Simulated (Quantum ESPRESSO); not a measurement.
# Calculated records

**Beryllium (P6_3/mmc): from the cell to the phonon bands**

It takes space group P6_3/mmc (No. 194, hexagonal). The conventional cell has a = 2.226 Å, b = 2.226 Å, c = 3.524 Å, α = 90.00°, β = 90.00°, γ = 120.00°. Be has 12 Be at 2.18 to 2.23 Å nearest.

* method: DFT LDA, scalar-relativistic, plane waves, PseudoDojo norm-conserving pseudopotentials
* program: Quantum ESPRESSO 7.5
* settings of one run: cutoff 97 Ry, 18×18×10 k-mesh, Marzari-Vanderbilt occupations, smearing width 0.02 Ry, response threshold 1.00e-18, 2×2×2 q-mesh
* notes: These are harmonic frequencies at zero temperature: anharmonic shifts and linewidths and thermal expansion are left out. In a metal the frequencies hang on the k mesh and the smearing, most of all near Kohn anomalies. The q mesh stands for a supercell only 4.5 Å across, so branches between the solved wavevectors are rough.
* space group after relaxation: P6_3/mmc
* volume per atom: 7.56 Å³
* highest optical zone-centre mode (no LO-TO term): 711.1 cm⁻¹
* lowest optical zone-centre mode: 479.5 cm⁻¹
* q mesh: 2×2×2
* lowest mode on the q mesh (acoustic ones at the zone centre apart): 368.4 cm⁻¹
* imaginary modes on the q mesh: none

Beryllium (P6_3/mmc) is dynamically stable on the 2×2×2 mesh; its spectrum reaches 711 cm⁻¹. At the LDA level the optical modes of Beryllium (P6_3/mmc) at the zone centre run from 480 to 711 cm⁻¹.

Wall times in the study that this comes from, which may hold more runs than are used here (LDA, Be, 2 atoms), on shared hosts:

| program | run | k-mesh | cutoff | q-mesh | hardware | runs | wall time |
| --- | --- | --- | --- | --- | --- | --- | --- |
| Quantum ESPRESSO's pw.x | SCF | 9×9×6 | 97 Ry | – | 4 MPI ranks of Intel Xeon at 2.50GHz (Skylake/Cascade Lake) | 1 | 6.9 s |
| Quantum ESPRESSO's pw.x | cell relaxation | 18×18×10 | 116 Ry | – | 4 MPI ranks of Intel Xeon at 2.50GHz (Skylake/Cascade Lake) | 1 | 2.3 min |
| Quantum ESPRESSO's pw.x | SCF | 18×18×10 | 97 Ry | – | 4 MPI ranks of Intel Xeon at 2.50GHz (Skylake/Cascade Lake) | 1 | 28 s |
| Quantum ESPRESSO's ph.x | phonons by linear response | 18×18×10 | 97 Ry | 2×2×2 | 4 MPI ranks of Intel Xeon at 2.50GHz (Skylake/Cascade Lake) | 1 | 30 min |
| Quantum ESPRESSO's q2r.x | real-space force constants | 18×18×10 | 97 Ry | 2×2×2 | 1 thread of Intel Xeon at 2.50GHz (Skylake/Cascade Lake) | 1 | 0.81 s |
| Quantum ESPRESSO's matdyn.x | phonon dispersion | 18×18×10 | 97 Ry | 2×2×2 | 1 thread of Intel Xeon at 2.50GHz (Skylake/Cascade Lake) | 2 | 0.67 to 0.74 s each |
| Quantum ESPRESSO's matdyn.x | phonon density of states | 18×18×10 | 97 Ry | 2×2×2 | 1 thread of Intel Xeon at 2.50GHz (Skylake/Cascade Lake) | 1 | 29 s |
| Quantum ESPRESSO's dynmat.x | zone-centre modes, IR and Raman | 18×18×10 | 97 Ry | – | 1 thread of Intel Xeon at 2.50GHz (Skylake/Cascade Lake) | 2 | 0.68 to 0.69 s each |
| Quantum ESPRESSO's dynmat.x | zone-centre modes, IR and Raman (altered settings) | 18×18×10 | 97 Ry | – | 1 thread of Intel Xeon at 2.50GHz (Skylake/Cascade Lake) | 1 | 0.68 s |

Each time is that of one step. Some steps read the files of earlier runs, which need not all be listed here.

[Hosts, paths, dates, database ids (printed as entryN), source tags and the programs' standing remarks are cut or masked in the printed files.]
